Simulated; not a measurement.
# Surface bands of Ag(110), 13 layers

Which states of Ag(110), 13 layers live at the surface?

Program: an electronic-structure code. Level of theory: plane-wave DFT, PBE, built-in PAW, in the first sound run; inputs show where later runs differ. Results are calculated unless marked as measured.

The experiments to compare with:

“Anisotropic work function of elemental crystals” (2019, arxiv:1902.07811) quotes from earlier work for Ag (clean (110) face, a compiled value): work function (clean (110) face, a compiled value) 4.1 eV.

## 1. The starting structure

The cell holds 13 atoms: 13 Ag. Cell: a = 4.090 Å, b = 2.892 Å, c = 35.352 Å, α = 90.0°, β = 90.0°, γ = 90.0°. Vacuum lies along c.

## 2. Relaxing the slab

The structure is relaxed first, because levels and dipoles at a surface follow the positions of the outer atoms.

File input.yaml:

```yaml
crystal:
  lattice:
    - [4.09, 0.0, 0.0]
    - [0.0, 2.8920667351, 0.0]
    - [0.0, 0.0, 35.3524004103]
  atoms:
    - { symbol: Ag, position: [0.0, 0.0, 0.2545796013] }
    - { symbol: Ag, position: [0.5, 0.5, 0.295483001] }
    - { symbol: Ag, position: [0.0, 0.0, 0.3363864008] }
    - { symbol: Ag, position: [0.5, 0.5, 0.3772898006] }
    - { symbol: Ag, position: [0.0, 0.0, 0.4181932004] }
    - { symbol: Ag, position: [0.5, 0.5, 0.4590966002] }
    - { symbol: Ag, position: [0.0, 0.0, 0.5] }
    - { symbol: Ag, position: [0.5, 0.5, 0.5409033998] }
    - { symbol: Ag, position: [0.0, 0.0, 0.5818067996] }
    - { symbol: Ag, position: [0.5, 0.5, 0.6227101994] }
    - { symbol: Ag, position: [0.0, 0.0, 0.6636135992] }
    - { symbol: Ag, position: [0.5, 0.5, 0.704516999] }
    - { symbol: Ag, position: [0.0, 0.0, 0.7454203987] }
kpoints:
  mp_grid: { grid: [10, 14, 1] }
hamiltonian:
  xc: pbe
scf:
  occupations: { method: fermi_dirac, width: 0.1 }
  convergence: { dr2_threshold: 1.0e-08 }
efield:
  axis: 3
  dipole_correction: true
  ramp_position: 0.97
  ramp_width: 0.06
relax:
  f_tol: 0.01
  max_steps: 60
  constraints: [{ sites: [3, 4, 5, 6, 7, 8, 9] }]
output:
  write_potential: true
  write_density: true
  volumetric_format: npy
```

Started as:

```bash
> dft run input.yaml --threads 4 --pin off --max-ram 12288MiB --backend cpu --events-out ev --progress --plain --runs-dir out
```

Numbers of over 12 decimals in the logs are rounded to 6 here.

What it wrote:

```text
Engine: dft, aarch64-unknown-linux-gnu
Pseudopotentials: kind: paw
Pseudopotential: Ag, paw, valence charge 19, recommended cutoff 420 eV (normal), Ag.paw
Functional definition: PBE
  parameter kappa = 0.804
  parameter beta = 0.066725
  exchange = pbe_x(kappa = kappa, mu = beta*pi^2/3)
  correlation = pbe_c(beta = beta)
Crystal: 13 atoms, lattice volume = 418.168 Å³
Basis set: ecut = 420 eV, 8183 PW (Γ), exchange–correlation on 60×40×480 points (8 copies of the dense FFT grid, shifted against one another)
Bands: 149, of which v1, the nominal top of the filled ones, is band 124 counted from 1 (123 counted from 0)
Symmetry: 4 space group operations
k-points: 48 of 140
Non-local potential: Ag, projectors of the file, l = 0: 3, l = 1: 2, l = 2: 2, l = 3: 1
PAW form: soft (Blöchl's): semilocal exchange-correlation on the pseudo side does not see the compensation charge
PAW one-centre angular grid: Ag, 590 points (default); XC on 64 Gauss nodes
Initial density: superposition of atomic densities (neutral atoms: chi_scale 0, normalization atom), corrected by the library's trained network
Initial wavefunctions: pseudopotential atomic-orbital guess
Functional: x = pbe(κ = 0.804, μ = 0.219515), c = pbe(β = 0.066725)
SCF iter   1: F=—  HF=-98675.819744 eV  |F-HF|=—  |Δ(HF+E_count)|=         —  Δρ=1.10e-3  dr2=9.51e-2  ethr=1.77e-3  p=0.000 e·Å  D=1.46e-13 V/Å  ΔV_dip=-0.00 eV  dr2_dipole=1.76e-8  V_vac-E_F(+/−)=4.02/4.02 eV  ⟨swp⟩=5.8  Hψ=26305  notcnv=0  defer=352
efield: sawtooth ramp at fractional position 0.9700 (set: `efield.ramp_position`, or a place that a band, a saddle search or an elastic batch's reference lends), width 0.0600; the density the first Hamiltonian is built on has a dipole p = 0.000 e·Å; the dipole correction subtracts the counter field D = 1.46e-13 V/Å, which shifts the + side's vacuum level by -0.00 eV against the − side's; the planar-averaged density in the ramp window peaks in size at 5.0e-6 e/Å³
preconditioner: auto → LDOS  [metal: Δε(μ)=0.023 eV  Ē_g=9.693 eV  σ=0.100 eV  W_gap=0.06  n_scr=100 (ndim 8)  ℏωp=21.7 eV  f_vac=0.442  D(μ)=3.96/eV (n_scr^D=14)  β→1.0]
SCF iter   2: F=—  HF=-98675.827124 eV  |F-HF|=—  |Δ(HF+E_count)|=   7.38e-3  Δρ=7.28e-4  dr2=2.10e-3  ethr=3.85e-5  p=0.000 e·Å  D=3.06e-6 V/Å  ΔV_dip=-0.00 eV  dr2_dipole=1.65e-8  V_vac-E_F(+/−)=4.10/4.10 eV  ⟨swp⟩=2.3  Hψ=12823  notcnv=0  defer=507
SCF iter   3: F=—  HF=-98675.827257 eV  |F-HF|=—  |Δ(HF+E_count)|=   1.33e-4  Δρ=7.40e-4  dr2=2.32e-3  ethr=8.50e-7  p=0.000 e·Å  D=6.89e-7 V/Å  ΔV_dip=-0.00 eV  dr2_dipole=1.94e-10  V_vac-E_F(+/−)=4.11/4.11 eV  ⟨swp⟩=2.6  Hψ=13213  notcnv=0  defer=507
SCF iter   4: F=—  HF=-98675.826702 eV  |F-HF|=—  |Δ(HF+E_count)|=   5.55e-4  Δρ=8.98e-5  dr2=4.20e-5  ethr=8.50e-7  p=0.000 e·Å  D=2.76e-7 V/Å  ΔV_dip=-0.00 eV  dr2_dipole=3.41e-10  V_vac-E_F(+/−)=4.11/4.11 eV  ⟨swp⟩=2.1  Hψ=11772  notcnv=0  defer=507
SCF iter   5: F=—  HF=-98675.826731 eV  |F-HF|=—  |Δ(HF+E_count)|=   2.90e-5  Δρ=1.86e-5  dr2=1.31e-6  ethr=1.70e-8  p=0.000 e·Å  D=3.24e-7 V/Å  ΔV_dip=-0.00 eV  dr2_dipole=1.15e-10  V_vac-E_F(+/−)=4.11/4.11 eV  ⟨swp⟩=3.1  Hψ=13224  notcnv=0  defer=507
SCF iter   6: F=—  HF=-98675.826837 eV  |F-HF|=—  |Δ(HF+E_count)|=   1.06e-4  Δρ=6.39e-6  dr2=1.98e-7  ethr=5.30e-10  p=0.000 e·Å  D=1.05e-7 V/Å  ΔV_dip=-0.00 eV  dr2_dipole=8.00e-12  V_vac-E_F(+/−)=4.11/4.11 eV  ⟨swp⟩=2.1  Hψ=11343  notcnv=0  defer=506
SCF iter   7: F=—  HF=-98675.826837 eV  |F-HF|=—  |Δ(HF+E_count)|=   3.99e-8  Δρ=1.77e-6  dr2=1.49e-8  ethr=8.03e-11  p=0.000 e·Å  D=4.77e-8 V/Å  ΔV_dip=-0.00 eV  dr2_dipole=5.10e-13  V_vac-E_F(+/−)=4.11/4.11 eV  ⟨swp⟩=2.1  Hψ=10481  notcnv=0  defer=504
SCF iter   8: F=-98675.826838 eV  HF=-98675.826838 eV  |F-HF|=2.46e-9  |Δ(HF+E_count)|=   2.01e-8  Δρ=6.46e-7  dr2=1.72e-9  ethr=4.05e-12  p=0.000 e·Å  D=6.40e-9 V/Å  ΔV_dip=-0.00 eV  dr2_dipole=1.54e-13  V_vac-E_F(+/−)=4.11/4.11 eV  ⟨swp⟩=8.6  Hψ=41415  notcnv=0
SCF 1 converged in 8 iterations: F = -98675.826838 eV  dr2 = 1.72e-9
  greatest PAW one-centre occupation: 1.000 electrons in one spin orbital (limit 2), on the Ag atom at site 7 (counted from 0), in its partial waves of l = 0
relax step   1: F+E_penalty+E_count = -98675.82683752 eV  Δ(F+E_penalty+E_count) = +0.000e0 eV  max|allowed force component| = 3.350e-1 eV/Å  Δτ_max = 0.0000 Å  (8 SCF iters, accepted)
Initial density: handed on by an earlier stage of this run
Initial wavefunctions: those handed on with the density
iter 1 solved again at ethr=2.68e-5 eV; its pass at ethr=3.10e-3 eV (dr2=6.63e-2 eV) is discarded
SCF iter   1: F=—  HF=-98675.878376 eV  |F-HF|=—  |Δ(HF+E_count)|=         —  Δρ=3.97e-3  dr2=6.14e-2  ethr=2.68e-5  p=0.000 e·Å  D=6.40e-9 V/Å  ΔV_dip=-0.00 eV  dr2_dipole=1.26e-13  V_vac-E_F(+/−)=4.13/4.13 eV  ⟨swp⟩=2.0  Hψ=28102  notcnv=0  defer=574
efield: sawtooth ramp at fractional position 0.9700 (set: `efield.ramp_position`, or a place that a band, a saddle search or an elastic batch's reference lends), width 0.0600; the density the first Hamiltonian is built on has a dipole p = 0.000 e·Å; the dipole correction subtracts the counter field D = 6.40e-9 V/Å, which shifts the + side's vacuum level by -0.00 eV against the − side's; the planar-averaged density in the ramp window peaks in size at 1.2e-6 e/Å³
preconditioner: auto → LDOS  [metal: Δε(μ)=0.015 eV  Ē_g=9.658 eV  σ=0.100 eV  W_gap=0.04  n_scr=100 (ndim 8)  ℏωp=21.7 eV  f_vac=0.437  D(μ)=4.09/eV (n_scr^D=14)  β→1.0]
SCF iter   2: F=—  HF=-98675.873306 eV  |F-HF|=—  |Δ(HF+E_count)|=   5.07e-3  Δρ=3.04e-3  dr2=9.03e-2  ethr=2.49e-5  p=0.000 e·Å  D=4.38e-7 V/Å  ΔV_dip=-0.00 eV  dr2_dipole=4.16e-11  V_vac-E_F(+/−)=4.11/4.11 eV  ⟨swp⟩=2.0  Hψ=12060  notcnv=0  defer=574
SCF iter   3: F=—  HF=-98675.858430 eV  |F-HF|=—  |Δ(HF+E_count)|=   1.49e-2  Δρ=4.67e-4  dr2=4.13e-3  ethr=2.49e-5  p=0.000 e·Å  D=7.23e-8 V/Å  ΔV_dip=-0.00 eV  dr2_dipole=3.72e-13  V_vac-E_F(+/−)=4.13/4.13 eV  ⟨swp⟩=2.1  Hψ=10383  notcnv=0  defer=574
SCF iter   4: F=—  HF=-98675.858723 eV  |F-HF|=—  |Δ(HF+E_count)|=   2.93e-4  Δρ=6.62e-4  dr2=1.65e-3  ethr=1.67e-6  p=0.000 e·Å  D=3.83e-8 V/Å  ΔV_dip=-0.00 eV  dr2_dipole=1.08e-12  V_vac-E_F(+/−)=4.13/4.13 eV  ⟨swp⟩=2.1  Hψ=12212  notcnv=0  defer=574
SCF iter   5: F=—  HF=-98675.858268 eV  |F-HF|=—  |Δ(HF+E_count)|=   4.54e-4  Δρ=5.68e-5  dr2=1.66e-5  ethr=6.68e-7  p=0.000 e·Å  D=9.21e-9 V/Å  ΔV_dip=-0.00 eV  dr2_dipole=4.75e-13  V_vac-E_F(+/−)=4.14/4.14 eV  ⟨swp⟩=2.0  Hψ=12163  notcnv=0  defer=574
[...]
SCF iter   6: F=—  HF=-98675.863626 eV  |F-HF|=—  |Δ(HF+E_count)|=   2.01e-4  Δρ=4.94e-6  dr2=7.79e-8  ethr=1.31e-9  p=0.000 e·Å  D=1.71e-8 V/Å  ΔV_dip=-0.00 eV  dr2_dipole=2.22e-14  V_vac-E_F(+/−)=4.13/4.13 eV  ⟨swp⟩=2.1  Hψ=9988  notcnv=0  defer=624
SCF iter   7: F=—  HF=-98675.863626 eV  |F-HF|=—  |Δ(HF+E_count)|=   1.69e-7  Δρ=2.57e-6  dr2=2.72e-8  ethr=4.05e-12  p=0.000 e·Å  D=6.73e-9 V/Å  ΔV_dip=-0.00 eV  dr2_dipole=3.23e-13  V_vac-E_F(+/−)=4.13/4.13 eV  ⟨swp⟩=9.2  Hψ=45140  notcnv=0
SCF iter   8: F=-98675.863626 eV  HF=-98675.863626 eV  |F-HF|=3.97e-9  |Δ(HF+E_count)|=   2.75e-9  Δρ=7.71e-7  dr2=2.40e-9  ethr=4.05e-12  p=0.000 e·Å  D=3.90e-9 V/Å  ΔV_dip=-0.00 eV  dr2_dipole=5.94e-14  V_vac-E_F(+/−)=4.13/4.13 eV  ⟨swp⟩=8.2  Hψ=41317  notcnv=0
SCF 3 converged in 8 iterations: F = -98675.863626 eV  dr2 = 2.40e-9
relax step   3: F+E_penalty+E_count = -98675.86362576 eV  Δ(F+E_penalty+E_count) = -5.141e-3 eV  max|allowed force component| = 1.177e-2 eV/Å  Δτ_max = 0.0513 Å  (8 SCF iters, accepted)
SCF iter   1: F=—  HF=-98675.863470 eV  |F-HF|=—  |Δ(HF+E_count)|=         —  Δρ=5.81e-5  dr2=1.19e-5  ethr=6.40e-8  p=0.000 e·Å  D=3.90e-9 V/Å  ΔV_dip=-0.00 eV  dr2_dipole=5.37e-13  V_vac-E_F(+/−)=4.13/4.13 eV  ⟨swp⟩=3.5  Hψ=14642  notcnv=0  defer=623
efield: sawtooth ramp at fractional position 0.9700 (set: `efield.ramp_position`, or a place that a band, a saddle search or an elastic batch's reference lends), width 0.0600; the density the first Hamiltonian is built on has a dipole p = 0.000 e·Å; the dipole correction subtracts the counter field D = 3.90e-9 V/Å, which shifts the + side's vacuum level by -0.00 eV against the − side's; the planar-averaged density in the ramp window peaks in size at 1.1e-6 e/Å³
preconditioner: auto → LDOS  [metal: Δε(μ)=0.037 eV  Ē_g=9.686 eV  σ=0.100 eV  W_gap=0.09  n_scr=100 (ndim 8)  ℏωp=21.7 eV  f_vac=0.439  D(μ)=4.03/eV (n_scr^D=14)  β→1.0]
SCF iter   2: F=—  HF=-98675.863671 eV  |F-HF|=—  |Δ(HF+E_count)|=   2.02e-4  Δρ=4.67e-5  dr2=1.73e-5  ethr=4.81e-9  p=-0.000 e·Å  D=-8.02e-10 V/Å  ΔV_dip=0.00 eV  dr2_dipole=6.16e-15  V_vac-E_F(+/−)=4.13/4.13 eV  ⟨swp⟩=2.5  Hψ=13544  notcnv=0  defer=624
SCF iter   3: F=—  HF=-98675.863668 eV  |F-HF|=—  |Δ(HF+E_count)|=   3.19e-6  Δρ=6.09e-6  dr2=3.59e-7  ethr=4.81e-9  p=-0.000 e·Å  D=-1.35e-9 V/Å  ΔV_dip=0.00 eV  dr2_dipole=5.75e-13  V_vac-E_F(+/−)=4.13/4.13 eV  ⟨swp⟩=2.0  Hψ=10650  notcnv=0  defer=624
SCF iter   4: F=—  HF=-98675.863668 eV  |F-HF|=—  |Δ(HF+E_count)|=   1.32e-7  Δρ=9.26e-6  dr2=3.45e-7  ethr=1.45e-10  p=0.000 e·Å  D=3.91e-9 V/Å  ΔV_dip=-0.00 eV  dr2_dipole=1.41e-13  V_vac-E_F(+/−)=4.13/4.13 eV  ⟨swp⟩=3.0  Hψ=14913  notcnv=0  defer=624
SCF iter   5: F=—  HF=-98675.863668 eV  |F-HF|=—  |Δ(HF+E_count)|=   6.84e-8  Δρ=1.49e-6  dr2=1.02e-8  ethr=1.40e-10  p=0.000 e·Å  D=3.59e-9 V/Å  ΔV_dip=-0.00 eV  dr2_dipole=6.31e-14  V_vac-E_F(+/−)=4.13/4.13 eV  ⟨swp⟩=2.0  Hψ=12035  notcnv=0  defer=624
SCF iter   6: F=-98675.863668 eV  HF=-98675.863668 eV  |F-HF|=3.78e-10  |Δ(HF+E_count)|=  5.38e-10  Δρ=2.98e-7  dr2=3.92e-10  ethr=4.05e-12  p=0.000 e·Å  D=1.59e-9 V/Å  ΔV_dip=-0.00 eV  dr2_dipole=1.13e-14  V_vac-E_F(+/−)=4.13/4.13 eV  ⟨swp⟩=8.1  Hψ=41012  notcnv=0
SCF 4 converged in 6 iterations: F = -98675.863668 eV  dr2 = 3.92e-10
  greatest PAW one-centre occupation: 1.000 electrons in one spin orbital (limit 2), on the Ag atom at site 5 (counted from 0), in its partial waves of l = 0
relax step   4: F+E_penalty+E_count = -98675.86366811 eV  Δ(F+E_penalty+E_count) = -4.235e-5 eV  max|allowed force component| = 1.873e-3 eV/Å  Δτ_max = 0.0032 Å  (6 SCF iters, accepted)
NSCF: frozen V_eff on 48 k-points
the band table was solved once a step of the walk had ended and its energy, with any forces and stress, was formed, with the checks that follow a solve (32245 applications of the Hamiltonian). They found nothing against the state; the energy, forces and stress were not computed again (output.eigenvalues in the input reference)
WARN: The output density's exchange-correlation potential varies sharply where the density is thin. Do not read a vacuum level from v_tot or v_xc, or from such a field of the output density. On a cell that repeats whose density bears no net charge and no dipole along the vacuum's axis use v_es (v_loc + v_h of the components); under efield.dipole_correction with no amplitude use v_es + v_field, which holds any externa [...]
SCF converged after 6 iterations
Free energy (F): -98675.863668 eV
Harris-Foulkes:  -98675.863668 eV  (|F-HF|=3.78e-10)
Internal energy: -98675.733827 eV  (E = F + TS)
E sigma→0 (E₀):  -98675.798748 eV
Entropy (-TS):   -0.129841 eV (-9.988 meV/atom)
Fermi energy:    7.281829 eV
Dipole field:    D = -0.000000 V/Å  (p = -0.000000 e·Å, saw-weighted, corrected)
Work function:   Φ+ = 4.1332 eV   Φ− = 4.1331 eV
Levels:          The Fermi level and band energies are counted from a zero that moves with the ramp; work functions are not
--- Per-component energies (eV) ---
  E_band       = -5514.735248
  E_kinetic    = 6855.353082
  E_local      = -621827.392454  (includes V_loc(G=0)·N_el)
  E_nonlocal   = 1041.113064
  E_hartree    = 308409.935204
  E_xc         = -2401.619326
  E_vxc        = -3051.229259  (∫ρ·V_xc dr)
  E_paw        = -50727.682464  (= ΣΔE_a)
  E_vpaw       = -5352.462264  (= ΣTr[D̂ρ^β])
  E_aug_tail   = 0.004236  (compensation charges beyond the density's cutoff)
  E_efield     = 0.000000  (sawtooth field / dipole correction)
  E_vefield    = -0.000000  (∫n·V_field dr)
  E_ewald      = 259974.554830
  E_smearing   = -0.129841  (= −TS)
  E_closure    = -0.000000  (closes the sum)
  Σ components = -98675.863668   (vs F -98675.863668, Δ=0.00e0)
--- Forces (eV/Å), atoms counted from 1 ---
  atom   1  Ag     0.00000000     0.00000000     0.00187273
  atom   2  Ag     0.00000000     0.00000000    -0.00142068
  atom   3  Ag     0.00000000     0.00000000    -0.00003042
  atom   4  Ag     0.00000000     0.00000000    -0.20142144
  atom   5  Ag     0.00000000     0.00000000    -0.09067822
  atom   6  Ag     0.00000000     0.00000000     0.00106634
  atom   7  Ag     0.00000000     0.00000000    -0.00000000
  atom   8  Ag     0.00000000     0.00000000    -0.00106634
  atom   9  Ag     0.00000000     0.00000000     0.09067822
  atom  10  Ag     0.00000000     0.00000000     0.20142144
  atom  11  Ag     0.00000000     0.00000000     0.00003042
  atom  12  Ag     0.00000000     0.00000000     0.00142068
  atom  13  Ag     0.00000000     0.00000000    -0.00187272
  max |Σ_I F_I| component: 6.72e-9 eV/Å
--- Band table (eV; the first three rows and the last of 48) ---
  k-point 0: bands = [... 120 lower, 4.4730, 4.5075, 5.1756, 6.1459, 7.2619, 8.5045, 9.1427, 9.8148, ... 21 higher]
  k-point 1: bands = [... 120 lower, 4.4654, 4.5065, 5.2182, 6.2202, 7.3570, 8.6093, 9.4086, 9.9211, ... 21 higher]
  k-point 2: bands = [... 120 lower, 4.4814, 4.5077, 5.3539, 6.4405, 7.6310, 8.9077, 10.1181, 10.2230, ... 21 higher]
  k-point 47: bands = [... 120 lower, 7.9158, 8.6922, 8.8145, 9.6925, 9.8353, 10.8128, 10.8770, 10.8792, ... 21 higher]
--- Relaxed structure (4 steps of the walk, 4 accepted, 0 SCFs on fresh bases) ---
  F+E_penalty+E_count = -98675.86366811 eV   max|allowed force component| = 1.873e-3 eV/Å
  atoms:
    - { symbol: Ag, position: [0.0, 0.0, 0.252901] }
    - { symbol: Ag, position: [0.5, 0.500000, 0.291972] }
    - { symbol: Ag, position: [0.0, 0.0, 0.335081] }
    - { symbol: Ag, position: [0.5, 0.500000, 0.377290] }
    - { symbol: Ag, position: [0.0, 0.0, 0.418193] }
    - { symbol: Ag, position: [0.5, 0.500000, 0.459097] }
    - { symbol: Ag, position: [0.0, 0.0, 0.500000] }
    - { symbol: Ag, position: [0.5, 0.500000, 0.5409033998] }
    - { symbol: Ag, position: [0.0, 0.0, 0.5818067996] }
    - { symbol: Ag, position: [0.5, 0.500000, 0.6227101994] }
    - { symbol: Ag, position: [0.0, 0.0, 0.664919] }
    - { symbol: Ag, position: [0.5, 0.500000, 0.708028] }
    - { symbol: Ag, position: [0.0, 0.0, 0.747099] }
```

Run time: 6.9 min. Hardware: 4 threads of Arm Neoverse V1, shared host; peak memory 2.7 GiB; 27 min of CPU time.

Step by step:

```csv
step,energy less that of the first step (eV),largest force component (eV/Å)
1,0.0000,0.3350
2,-0.0316,0.0643
3,-0.0368,0.0118
4,-0.0368,0.0019
```

Forces are held to the 4 operations that the run works with; a distortion that breaks them can't arise in this run.

The atoms that moved most (Å):

```csv
atom,dx,dy,dz,length
Ag2,0.000,0.000,-0.124,0.124
Ag12,0.000,0.000,0.124,0.124
Ag1,0.000,0.000,-0.059,0.059
Ag13,0.000,0.000,0.059,0.059
Ag3,0.000,0.000,-0.046,0.046
Ag11,0.000,0.000,0.046,0.046
```

Final coordinates:

```cif
data_structure
_symmetry_space_group_name_H-M 'P 1'
_symmetry_Int_Tables_number 1
_cell_length_a 4.0900
_cell_length_b 2.8921
_cell_length_c 35.3524
_cell_angle_alpha 90.000
_cell_angle_beta 90.000
_cell_angle_gamma 90.000
_cell_volume 418.17
loop_
_atom_site_label
_atom_site_type_symbol
_atom_site_fract_x
_atom_site_fract_y
_atom_site_fract_z
_atom_site_occupancy
Ag1 Ag 0.00000 0.00000 0.25290 1
Ag2 Ag 0.50000 0.50000 0.29197 1
Ag3 Ag 0.00000 0.00000 0.33508 1
Ag4 Ag 0.50000 0.50000 0.37729 1
Ag5 Ag 0.00000 0.00000 0.41819 1
Ag6 Ag 0.50000 0.50000 0.45910 1
Ag7 Ag 0.00000 0.00000 0.50000 1
Ag8 Ag 0.50000 0.50000 0.54090 1
Ag9 Ag 0.00000 0.00000 0.58181 1
Ag10 Ag 0.50000 0.50000 0.62271 1
Ag11 Ag 0.00000 0.00000 0.66492 1
Ag12 Ag 0.50000 0.50000 0.70803 1
Ag13 Ag 0.00000 0.00000 0.74710 1
```

Numbers from this step:

| Item | Value |
| --- | --- |
| energy at zero smearing | -98675.7987 eV |
| work function, upper face | 4.133 eV |

The relaxation took 4 steps and lowered the energy by 0.037 eV; the largest force on the free atoms ends at 0.0019 eV/Å.

The work function of the upper face is 4.13 eV.

[end of part 1 of 3]

[Logs are printed without paths, hosts, clocks, repeated set-up lines and the standing remarks that a program may print on its own settings, such as how far it seeks lower states.]

[Hosts, paths, dates, database ids (printed as entryN), source tags and the programs' standing remarks are cut or masked in the printed files.]

[Maps of the electrostatic potential energy from the program leave out the sawtooth potential of an applied field or a dipole correction, so their vacuum need not be flat; planar profiles and work functions include it.]
